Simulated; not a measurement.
**Band gap of Cu2O (Cuprite) from density functionals to GW**

What gap does each level of theory give for Cu2O (Cuprite), and in what time?

Method: density functionals, hybrids and G0W0, plane waves, PAW.

The database entry behind the starting cell differs from later determinations by our own check (0.1 to 0.3 % short, probably kX units), so it need not match the best structure at ambient conditions.

In doubt: one-shot GW on d or f shells is unsure (step 6), so the values of those runs are not to be relied on.

### 1. The starting structure

It takes space group Pn-3m (No. 224, cubic). The conventional cell has a = 4.260 Å, b = 4.260 Å, c = 4.260 Å, α = 90.00°, β = 90.00°, γ = 90.00°. Cu has 2 O at 1.84 Å nearest. Nearest to O lie 4 Cu at 1.84 Å. Farther neighbours and most contacts between anions are not listed.

Structure file:

```cif
data_structure
_symmetry_space_group_name_H-M 'P 1'
_symmetry_Int_Tables_number 1
_cell_length_a 4.2600
_cell_length_b 4.2600
_cell_length_c 4.2600
_cell_angle_alpha 90.000
_cell_angle_beta 90.000
_cell_angle_gamma 90.000
_cell_volume 77.31
loop_
_atom_site_label
_atom_site_type_symbol
_atom_site_fract_x
_atom_site_fract_y
_atom_site_fract_z
_atom_site_occupancy
Cu1 Cu 0.25000 0.25000 0.25000 1
Cu2 Cu 0.25000 0.75000 0.75000 1
Cu3 Cu 0.75000 0.75000 0.25000 1
Cu4 Cu 0.75000 0.25000 0.75000 1
O5 O 0.00000 0.00000 0.00000 1
O6 O 0.50000 0.50000 0.50000 1
```

The cell and positions come from the Crystallography Open Database and are kept as given unless a step says otherwise. The default PAW set here is soft_2. Its files were made with PBE.

### 2. LDA on the 6×6×6 mesh

Levels along a band path and on the mesh show where this functional puts the band edges.

This step: DFT, LDA, plane waves, PAW.

Contents of input.yaml:

```yaml
crystal:
  lattice:
    - [4.26, 0.0, 0.0]
    - [0.0, 4.26, 0.0]
    - [0.0, 0.0, 4.26]
  atoms:
    - { symbol: Cu, position: [0.25, 0.25, 0.25] }
    - { symbol: Cu, position: [0.25, 0.75, 0.75] }
    - { symbol: Cu, position: [0.75, 0.75, 0.25] }
    - { symbol: Cu, position: [0.75, 0.25, 0.75] }
    - { symbol: O, position: [0.0, 0.0, 0.0] }
    - { symbol: O, position: [0.5, 0.5, 0.5] }
kpoints:
  mp_grid: { grid: [6, 6, 6] }
  band_path:
    path:
      - [[0.0, 0.0, 0.0], [0.0, 0.5, 0.0], [0.5, 0.5, 0.0], [0.0, 0.0, 0.0], [0.5, 0.5, 0.5], [0.0, 0.5, 0.0]]
      - [[0.5, 0.5, 0.5], [0.5, 0.5, 0.0]]
    npoints: 10
hamiltonian:
  xc: lda
scf:
  occupations: { method: fermi_dirac, width: 0.02 }
  n_extra_bands: 6
output:
  eigenvalues: true
  forces: true
  stress: true
  write_density: true
  write_potential: true
  elf: true
  volumetric_format: npy
```

On the command line:

```bash
$ dft run input.yaml --threads 3 --pin off --max-ram 92160MiB --backend cuda --events-out ev --progress --plain --runs-dir out --devices 1 --max-vram 13GiB  # rebuilt from the run's record
```

Numbers of over 12 decimals in the logs are rounded to 6 here.

Output:

```text
scf.n_extra_bands = 6 over 44 filled bands (N_el = 88.0): the run solves 50 bands
GPUs: using 1 of 1 available (devices: 1).
Engine: dft, x86_64-unknown-linux-gnu
Pseudopotentials: kind: paw
Pseudopotential: Cu, paw, valence charge 19, recommended cutoff 420 eV (normal), Cu.paw
Pseudopotential: O, paw, valence charge 6, recommended cutoff 420 eV (normal), O.paw
Functional definition: SPW92
  exchange = slater_x
  correlation = pw_c
device memory: the entry about to start is reckoned to put 1.5 GiB on a device that reports 46.8 GiB free (of which the cap on the GPU budget leaves the run 13.0 GiB)
GPU FFT provider: cuFFT
GPU libraries: cuBLAS 13.8.2, cuFFT 12.4.0, cuSOLVER 12.3.4
Crystal: 6 atoms, lattice volume = 77.309 Å³
Basis set: ecut = 420 eV, 1503 PW (Γ)
Bands: 50, of which v1, the nominal top of the filled ones, is band 44 counted from 1 (43 counted from 0)
Symmetry: 48 space group operations
Space group: Pn-3m (ITA 224), of the structure as read, at distance tolerance 4.3e-5 Å
k-points: 20 of 216
Non-local potential: Cu, projectors of the file, l = 0: 3, l = 1: 2, l = 2: 3, l = 3: 1
Non-local potential: O, projectors of the file, l = 0: 2, l = 1: 2, l = 2: 1
PAW form: soft (Blöchl's): semilocal exchange-correlation on the pseudo side does not see the compensation charge
PAW frozen core: Cu, regenerated for the run's functional, and the local potential with it (the file was generated under x = pbe(κ = 0.804, μ = 0.219515), c = pbe(β = 0.066725))
PAW frozen core: O, regenerated for the run's functional, and the local potential with it (the file was generated under x = pbe(κ = 0.804, μ = 0.219515), c = pbe(β = 0.066725))
PAW one-centre angular grid: Cu, 590 points (default); XC on 64 Gauss nodes
PAW one-centre angular grid: O, 110 points (default); XC on 64 Gauss nodes
Initial density: superposition of atomic densities (neutral atoms: chi_scale 0, normalization atom), corrected by the library's trained network
Initial wavefunctions: pseudopotential atomic-orbital guess
GPU buffer pool allocated for 27000 grid points (all kernels)
GPU transforms: local potential and band sums: pruned to the plane-wave sphere, on 30×30×30
Functional: x = slater, c = lda
SCF iter   1: F=—  HF=-27330.534649 eV  |F-HF|=—  |Δ(HF+E_count)|=         —  Δρ=2.36e-2  dr2=2.61e-1  ethr=1.77e-3  ⟨swp⟩=6.2  Hψ=3563  notcnv=0
preconditioner: auto → Resta (q_TF=auto, 2.788 Å⁻¹)  ε∞=15.8  [insulator: Δε(μ)=0.528 eV  Ē_g=8.210 eV  σ=0.020 eV  W_gap=1.00  n_scr=26 (ndim 8)  ℏωp=31.6 eV  f_vac=0.023  D(μ)=0.00/eV (n_scr^D=0)  ε∞_Penn≈15.8]
SCF iter   2: F=—  HF=-27330.493968 eV  |F-HF|=—  |Δ(HF+E_count)|=   4.07e-2  Δρ=1.11e-2  dr2=5.69e-2  ethr=2.96e-4  ⟨swp⟩=2.0  Hψ=1800  notcnv=0  defer=20
SCF iter   3: F=—  HF=-27330.473390 eV  |F-HF|=—  |Δ(HF+E_count)|=   2.06e-2  Δρ=5.20e-3  dr2=1.04e-2  ethr=6.46e-5  ⟨swp⟩=2.5  Hψ=1818  notcnv=0  defer=20
SCF iter   4: F=—  HF=-27330.470960 eV  |F-HF|=—  |Δ(HF+E_count)|=   2.43e-3  Δρ=1.87e-3  dr2=1.42e-3  ethr=1.19e-5  ⟨swp⟩=2.0  Hψ=1284  notcnv=0  defer=20
SCF iter   5: F=—  HF=-27330.471081 eV  |F-HF|=—  |Δ(HF+E_count)|=   1.21e-4  Δρ=3.52e-4  dr2=7.33e-5  ethr=1.61e-6  ⟨swp⟩=2.0  Hψ=1319  notcnv=0  defer=20
SCF iter   6: F=—  HF=-27330.471194 eV  |F-HF|=—  |Δ(HF+E_count)|=   1.13e-4  Δρ=7.12e-5  dr2=2.21e-6  ethr=8.33e-8  ⟨swp⟩=2.0  Hψ=1499  notcnv=0  defer=20
SCF iter   7: F=—  HF=-27330.471193 eV  |F-HF|=—  |Δ(HF+E_count)|=   1.46e-7  Δρ=3.66e-5  dr2=6.37e-7  ethr=2.52e-9  ⟨swp⟩=2.6  Hψ=1571  notcnv=0  defer=20
SCF iter   8: F=-27330.471193 eV  HF=-27330.471194 eV  |F-HF|=1.70e-8  |Δ(HF+E_count)|=   1.66e-8  Δρ=6.25e-6  dr2=3.08e-8  ethr=1.14e-10  ⟨swp⟩=9.9  Hψ=6507  notcnv=0
SCF 1 converged in 8 iterations: F = -27330.471193 eV  dr2 = 3.08e-8
[...]
device memory: the entry about to start is reckoned to put 3.0 GiB on a device that reports 46.8 GiB free (of which the cap on the GPU budget leaves the run 13.0 GiB)
NSCF: frozen V_eff on 62 k-points, pencils in batches of 32, up to order 220
SCF converged after 8 iterations
Free energy (F): -27330.471193 eV
Harris-Foulkes:  -27330.471194 eV  (|F-HF|=1.70e-8)
Internal energy: -27330.471193 eV  (E = F + TS)
E sigma→0 (E₀):  -27330.471193 eV
Entropy (-TS):   -0.000000 eV (-0.000 meV/atom)
Fermi energy:    10.816244 eV
--- Per-component energies (eV) ---
  E_band       = -1853.764829
  E_kinetic    = 1543.419481
  E_local      = -19744.795365  (includes V_loc(G=0)·N_el)
  E_nonlocal   = 1695.185513
  E_hartree    = 8596.752583
  E_xc         = -493.472562
  E_vxc        = -638.331204  (∫ρ·V_xc dr)
  E_paw        = -6679.300034  (= ΣΔE_a)
  E_vpaw       = -1902.770836  (= ΣTr[D̂ρ^β])
  E_aug_tail   = 0.005857  (compensation charges beyond the density's cutoff)
  E_ewald      = -12250.259150
  E_core_change = 1.992483  (= ΣΔE_core)
  E_smearing   = -0.000000  (= −TS)
  E_closure    = 0.000000  (closes the sum)
  Σ components = -27330.471193   (vs F -27330.471193, Δ=0.00e0)
--- Forces (eV/Å), atoms counted from 1 ---
  atom   1  Cu    -0.00000000     0.00000000     0.00000000
  atom   2  Cu     0.00000000     0.00000000    -0.00000000
  atom   3  Cu    -0.00000000     0.00000000    -0.00000000
  atom   4  Cu     0.00000000     0.00000000     0.00000000
  atom   5  O      0.00000000     0.00000000    -0.00000000
  atom   6  O      0.00000000     0.00000000     0.00000000
  max |Σ_I F_I| component: 2.31e-18 eV/Å
--- Stress (GPa, compression-positive) ---
       -8.389515       0.000000       0.000000
        0.000000      -8.389515       0.000000
        0.000000       0.000000      -8.389515
  P = ⅓ Tr σ = -8.3895 GPa (-83.895 kbar)
--- Band table (eV; the first three rows and the last of 20) ---
  k-point 0: bands = [... 40 lower, 8.9855, 10.5353, 10.5353, 10.5353, 11.0729, 11.7402, 11.7402, 18.3829, ... 2 higher]
  k-point 1: bands = [... 40 lower, 8.9620, 9.6684, 10.4653, 10.4653, 11.3144, 12.1801, 12.6628, 17.9379, ... 2 higher]
  k-point 2: bands = [... 40 lower, 9.1396, 9.1396, 10.2767, 10.2767, 11.9687, 13.2630, 13.2742, 16.5200, ... 2 higher]
  k-point 19: bands = [... 40 lower, 9.5190, 9.9691, 9.9691, 9.9691, 12.9546, 12.9546, 12.9546, 15.3790, ... 2 higher]
```

Run time: 4.5 s. Hardware: 1 × NVIDIA H100 80GB HBM3 (shared by 6 runs) with 3 threads of AMD EPYC 7R13 (Zen 3), shared host; peak memory 0.94 GiB; 4.7 s of CPU time.

Reading the cycles: dr2 is the Hartree energy of the density residual (eV), the measure of convergence; HF is the Harris–Foulkes estimate of the energy, which meets the free energy F at convergence.

This step gave:

```yaml
pressure: -8.390 GPa
filled_bands: 44
gap: 0.5376 eV
valence_top_at: Γ
conduction_bottom_at: Γ
least_direct_gap: 0.5376 eV
```

Over mesh and path the gap is 0.538 eV, direct, at k = Γ. The pressure in this cell is -8 GPa; the cell is kept.

### 3. r2SCAN on the 6×6×6 mesh

r2SCAN is a meta-GGA: it depends on the kinetic-energy density as well as on the density and its gradient.

This step: DFT, r2SCAN, plane waves, PAW.

Contents of input.yaml:

```yaml
crystal:
  lattice:
    - [4.26, 0.0, 0.0]
    - [0.0, 4.26, 0.0]
    - [0.0, 0.0, 4.26]
  atoms:
    - { symbol: Cu, position: [0.25, 0.25, 0.25] }
    - { symbol: Cu, position: [0.25, 0.75, 0.75] }
    - { symbol: Cu, position: [0.75, 0.75, 0.25] }
    - { symbol: Cu, position: [0.75, 0.25, 0.75] }
    - { symbol: O, position: [0.0, 0.0, 0.0] }
    - { symbol: O, position: [0.5, 0.5, 0.5] }
kpoints:
  mp_grid: { grid: [6, 6, 6] }
  band_path:
    path: [[0.0, 0.0, 0.0], [0.0, 0.5, 0.0], [0.5, 0.5, 0.0], [0.5, 0.5, 0.5]]
    npoints: 1
hamiltonian:
  xc: r2scan
scf:
  occupations: { method: fixed }
  n_extra_bands: 6
output:
  eigenvalues: true
  forces: true
  stress: true
```

Output:

```text
[...]
GPUs: using 1 of 1 available (devices: 1).
[...]
GPU FFT provider: cuFFT
GPU libraries: cuBLAS 13.8.2, cuFFT 12.4.0, cuSOLVER 12.3.4
Crystal: 6 atoms, lattice volume = 77.309 Å³
Basis set: ecut = 500 eV, 1935 PW (Γ), exchange–correlation on 128×128×128 points (64 copies of the dense FFT grid, shifted against one another)
Bands: 50, of which v1, the nominal top of the filled ones, is band 44 counted from 1 (43 counted from 0)
Symmetry: 48 space group operations
[...]
k-points: 20 of 216
[...]
GPU buffer pool allocated for 32768 grid points (all kernels)
[...]
SCF iter   1: F=—  HF=-27659.898466 eV  |F-HF|=—  |Δ(HF+E_count)|=         —  Δρ=3.50e-2  dr2=5.60e-1  dr2_τ=1.16e-1  ethr=1.77e-3  ⟨swp⟩=4.8  Hψ=3322  notcnv=0  defer=63
[...]
SCF iter   9: F=-27659.837891 eV  HF=-27659.837891 eV  |F-HF|=6.73e-10  |Δ(HF+E_count)|=   1.07e-8  Δρ=1.84e-6  dr2=2.14e-9  dr2_τ=8.33e-11  ethr=1.14e-10  ⟨swp⟩=8.4  Hψ=4034  notcnv=0
SCF 1 converged in 9 iterations: F = -27659.837891 eV  dr2 = 2.14e-9
[...]
concurrent solve slots: 2 of 3 are kept, ahead of what memory takes: no pass of the eigensolver takes more rounds on 2
[...]
NSCF: frozen V_eff on 4 k-points
SCF converged after 9 iterations
Free energy (F): -27659.837891 eV
[...]
Internal energy: -27659.837891 eV  (E = F + TS)
E sigma→0 (E₀):  -27659.837891 eV
Fermi energy:    10.802844 eV
[...]
--- Stress (GPa, compression-positive) ---
       -1.234857       0.000000       0.000000
        0.000000      -1.234857       0.000000
        0.000000       0.000000      -1.234857
  P = ⅓ Tr σ = -1.2349 GPa (-12.349 kbar)
--- Band table (eV; the first three rows and the last of 20) ---
  k-point 0: bands = [... 40 lower, 9.1604, 10.8028, 10.8028, 10.8028, 11.5738, 12.2844, 12.2844, 19.2338, ... 2 higher]
  k-point 1: bands = [... 40 lower, 9.1337, 9.9642, 10.7364, 10.7364, 11.8166, 12.7159, 13.1712, 18.7405, ... 2 higher]
  k-point 2: bands = [... 40 lower, 9.3120, 9.3120, 10.5609, 10.5609, 12.4780, 13.7996, 13.8043, 17.1399, ... 2 higher]
  k-point 19: bands = [... 40 lower, 9.8885, 10.2057, 10.2057, 10.2057, 13.5167, 13.5167, 13.5167, 16.0462, ... 2 higher]
```

Wall time 5.7 s (1 × NVIDIA H100 80GB HBM3 (shared by 6 runs) with 3 threads); peak memory 0.98 GiB.

Numbers from this step:

```
pressure             : -1.235 GPa
gap                  : 0.7710 eV
valence top at       : Γ
conduction bottom at : Γ
least direct gap     : 0.7710 eV
```

Over mesh and listed points the gap is 0.771 eV, direct, at k = Γ. r2SCAN against LDA: 0.771 − 0.538 = +0.233 eV. The runs also differ in plane-wave cutoff (420 eV and 500 eV), so how much of this comes from the functional alone is not known.

### 4. HSE06 on the 4×4×4 mesh

HSE06 mixes in a quarter of exact exchange at short range.

This step: DFT, HSE06, plane waves, PAW.

Edit input.yaml of step 3 so:

```diff
@@ -13,3 +13,3 @@
 kpoints:
-  mp_grid: { grid: [6, 6, 6] }
+  mp_grid: { grid: [4, 4, 4] }
   band_path:
@@ -18,3 +18,3 @@
 hamiltonian:
-  xc: r2scan
+  xc: hse06
 scf:
@@ -24,3 +24 @@
   eigenvalues: true
-  forces: true
-  stress: true
```

Output:

```text
[...]
GPUs: using 1 of 1 available (devices: 1).
[...]
davidson cushion auto → on  (no smearing: the cushion is to keep the highest requested band from converging to the state above it; pin scf.eigensolver.cushion to override)
[...]
GPU FFT provider: cuFFT
GPU libraries: cuBLAS 13.8.2, cuFFT 12.4.0, cuSOLVER 12.3.4
Crystal: 6 atoms, lattice volume = 77.309 Å³
Basis set: ecut = 420 eV, 1503 PW (Γ)
[...]
Fermi energy:    9.952871 eV
[...]
--- Band table (eV; the first three rows and the last of 10) ---
  k-point 0: bands = [... 40 lower, 7.6920, 9.9529, 9.9529, 9.9529, 11.9576, 12.4437, 12.4437, 20.0303, ... 2 higher]
  k-point 1: bands = [... 40 lower, 7.7712, 8.4832, 9.8210, 9.8210, 12.5291, 13.3638, 13.8923, 18.5611, ... 2 higher]
  k-point 2: bands = [... 40 lower, 8.2184, 8.2184, 9.6303, 9.6303, 13.7675, 13.7675, 15.5910, 15.5910, ... 2 higher]
  k-point 9: bands = [... 40 lower, 9.0374, 9.1821, 9.1821, 9.1821, 13.7757, 13.7757, 13.7757, 16.7441, ... 2 higher]
[key lines of the parts left out:]
Free energy (F): -27629.011459 eV
```

It took 17 s on 1 × NVIDIA H100 80GB HBM3 (shared by 6 runs) with 3 threads; peak memory 1.2 GiB.

Numbers from this step:

| Quantity | Value |
| --- | --- |
| gap | 2.005 eV |
| valence top at | Γ |
| conduction bottom at | Γ |
| least direct gap | 2.005 eV |
| exact-exchange fraction | 0.25 |

Over mesh and listed points the gap is 2.005 eV, direct, at k = Γ. HSE06 against LDA: 2.005 − 0.538 = +1.467 eV. The runs also differ in mesh (6×6×6 and 4×4×4), so how much of this comes from the functional alone is not known.

### 5. PBE0 on the 4×4×4 mesh

PBE0 mixes in a quarter of exact exchange at all distances.

This step: DFT, PBE0, plane waves, PAW.

Edit input.yaml of step 4 so:

```diff
@@ -18,3 +18,3 @@
 hamiltonian:
-  xc: hse06
+  xc: pbe0
 scf:
```

Output:

```text
[...]
GPUs: using 1 of 1 available (devices: 1).
[...]
GPU FFT provider: cuFFT
GPU libraries: cuBLAS 13.8.2, cuFFT 12.4.0, cuSOLVER 12.3.4
Crystal: 6 atoms, lattice volume = 77.309 Å³
Basis set: ecut = 420 eV, 1503 PW (Γ)
Bands: 50, of which v1, the nominal top of the filled ones, is band 44 counted from 1 (43 counted from 0)
Symmetry: 48 space group operations
[...]
k-points: 10 of 64
[...]
Fermi energy:    9.573118 eV
[...]
--- Band table (eV; the first three rows and the last of 10) ---
  k-point 0: bands = [... 40 lower, 7.2811, 9.5731, 9.5731, 9.5731, 12.3303, 12.7455, 12.7455, 20.4154, ... 2 higher]
  k-point 1: bands = [... 40 lower, 7.3576, 8.0752, 9.4341, 9.4341, 12.9036, 13.6842, 14.2370, 18.9296, ... 2 higher]
  k-point 2: bands = [... 40 lower, 7.8093, 7.8093, 9.2358, 9.2358, 14.1459, 14.1459, 15.9435, 15.9435, ... 2 higher]
  k-point 9: bands = [... 40 lower, 8.6310, 8.7859, 8.7859, 8.7859, 14.1116, 14.1116, 14.1116, 17.1330, ... 2 higher]
[key lines of the parts left out:]
Free energy (F): -27629.616136 eV
```

Wall time 18 s (1 × NVIDIA H100 80GB HBM3 (shared by 6 runs) with 3 threads); peak memory 1.2 GiB; 25 s of CPU time.

This step gave:

```
gap                     : 2.757 eV
valence top at          : Γ
conduction bottom at    : Γ
least direct gap        : 2.757 eV
exact-exchange fraction : 0.25
```

Over mesh and listed points the gap is 2.757 eV, direct, at k = Γ. PBE0 against HSE06: 2.757 − 2.005 = +0.752 eV, with the same mesh, files and cutoff, and both edges at the same k points.

### 6. G0W0@LDA, 4×4×4 mesh, 612 empty bands, screening to 230 eV

G0W0 replaces the xc potential by a self-energy built once from the orbitals of the start. Levels are corrected in the window of bands that the input names, at points of the mesh.

This step: G0W0 on LDA, plane waves, PAW.

Edit input.yaml of step 5 so:

```diff
@@ -14,11 +14,11 @@
   mp_grid: { grid: [4, 4, 4] }
-  band_path:
-    path: [[0.0, 0.0, 0.0], [0.0, 0.5, 0.0], [0.5, 0.5, 0.0], [0.5, 0.5, 0.5]]
-    npoints: 1
 hamiltonian:
-  xc: pbe0
+  xc: lda
 scf:
   occupations: { method: fixed }
-  n_extra_bands: 6
-output:
-  eigenvalues: true
+gw:
+  n_empty_bands: 612
+  ecut_chi: 230.0
+  qp_bands: [v2, c2]
+  qp_kpoints: band_edges
+  screening: { model: contour_deformation }
```

Output:

```text
GPUs: using 1 of 1 available (devices: 1).
[...]
GPU FFT provider: cuFFT
GPU libraries: cuBLAS 13.8.2, cuFFT 12.4.0, cuSOLVER 12.3.4
Crystal: 6 atoms, lattice volume = 77.309 Å³
Basis set: ecut = 420 eV, 1503 PW (Γ)
Bands: 53, of which v1, the nominal top of the filled ones, is band 44 counted from 1 (43 counted from 0)
Symmetry: 48 space group operations
[...]
k-points: 10 of 64
[...]
1    46     12.6618   -10.1361    -3.3423   -13.7890  0.7556    12.9753    12.9723  root
[...]
9    43      9.9741   -41.5416     7.0747   -34.3285  0.6440     9.8347     9.8356  root
     9    44      9.9741   -41.5416     7.0747   -34.3285  0.6440     9.8347     9.8356  root
     9    45     12.9559    -9.2536    -3.9465   -13.5911  0.7465    13.3524    13.3470  root
     9    46     12.9559    -9.2536    -3.9465   -13.5911  0.7465    13.3524    13.3470  root
[key lines of the parts left out:]
SCF converged after 8 iterations
Free energy (F): -27330.460432 eV
Fermi energy:    10.541235 eV
```

Elapsed: 40 s, on 1 × NVIDIA H100 80GB HBM3 (shared by 6 runs) with 3 threads; peak memory 2 GiB.

This step gave:

* bands summed: 656
* RPA ε∞ on this mesh (eigenvalues): 11.33, 11.33, 11.33
* plane waves in the screening matrix: 619
* G0W0 gap over the corrected points: 1.383 eV
* k of the valence top: 0, 0, 0
* k of the conduction bottom: 0, 0, 0
* starting gap on the mesh: 0.5375 eV
* Z at the valence top: 0.6560
* Z at the conduction bottom: 0.6722
* least direct G0W0 gap over the corrected points: 1.383 eV

Over 8 of 10 irreducible mesh points the G0W0 gap is 1.383 eV, direct, at k = Γ. The LDA gap of this run on the mesh is 0.538 eV. The two states that bound the G0W0 gap lie that far apart at the start, so the correction of the gap is 1.383 − 0.538 = +0.845 eV.

[end of part 1 of 2]

[Paths, hosts, dates, memory and timing lines, banners, echoed tables and standing remarks are left out of the program output.]

[Logs are printed without paths, hosts, clocks, repeated set-up lines and the standing remarks that a program may print on its own settings, such as how far it seeks lower states.]

[Runs of the session that timed out or met a known fault of the program may be left out.]

[Cells called generated may have been cut or substituted from an entry of the Crystallography Open Database or the Materials Project.]

[Hosts, paths, dates, database ids (printed as entryN), source tags and the programs' standing remarks are cut or masked in the printed files.]

[Where an RPA ε∞ is given, it is that of the G0W0 mesh and is not shown converged in it. Names of k-points follow the symmetry that the program found, which can be lower than the space group named. Band edges on a path are those of the sampled points; other points can move an edge, and change direct to indirect where valleys lie close.]

[Hybrid gaps are those of their k-mesh and are not shown converged in it.]
